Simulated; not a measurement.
# Calculated records

Glassy 47P2O5-53CaO (mol %) (83 atoms) in motion. The cell holds 83 atoms: 18 P, 10 Ca and 55 O. Its edges and angles: a = 10.750 Å, b = 10.750 Å, c = 10.750 Å, α = 90.0°, β = 90.0°, γ = 90.0°. 83 atoms (18 P, 10 Ca, 55 O) placed at random at 2.65 g/cm^3, melted at 4000 K for 10 ps at fixed volume with the Morse and Coulomb pair potential with partial charges (Pedone, Malavasi, Menziani, Cormack and Segre, J. Phys. Chem. B 110, 11780 (2006)). Quenched from 4000 K to 300 K at 500 K/ps and fixed volume, held 10 ps at zero pressure. The calculation used Kohn-Sham DFT, PBEsol, PAW (set soft_2), plane waves, with cutoff 420 eV, 1×1×1 k-mesh, fixed occupations, threads 4, repeats 1×1×1 in one of its runs. The mean temperature, second half is 398.8 K and the temperature swing, second half is 37.16 K. The slope of the conserved energy against time, by least squares is -0.3909 meV/atom/ps and the free energy per atom is -749.0280 eV/atom. The pressure is -3.38 GPa. The r.m.s. force component is 0.8323 eV/Å. The spacing of highest filled and lowest empty level is 4.276 eV. The wall time of the 3 DFT runs is 30 min. It took 3 runs, 30 min in all on 4 threads of Arm Neoverse V2, shared host (the runs of this entry). Over the second half of 280 fs the temperature averages 399 K, falling from about 442 to 367 K (means over the first and last quarter of that half). The conserved energy stays within 0.20 meV/atom, peak to peak. The mean temperature of 399 K lies well off the 300 K of the input, so the thermostat hasn't yet brought the run to equilibrium. One k-point samples the zone, so gaps and level spacings can miss the band edges. The run spans 0.28 ps, too short for its means to be equilibrium values. Filled and empty levels are parted by 4.28 eV (at Γ alone); a semilocal functional tends to put such gaps too low. In a disordered cell it changes from sample to sample, and tail or defect levels can set it. The pressure of -3.4 GPa is that of one thermal frame at a volume set beforehand, without the kinetic term.

[Hosts, paths, dates, database ids (printed as entryN), source tags and the programs' standing remarks are cut or masked in the printed files.]
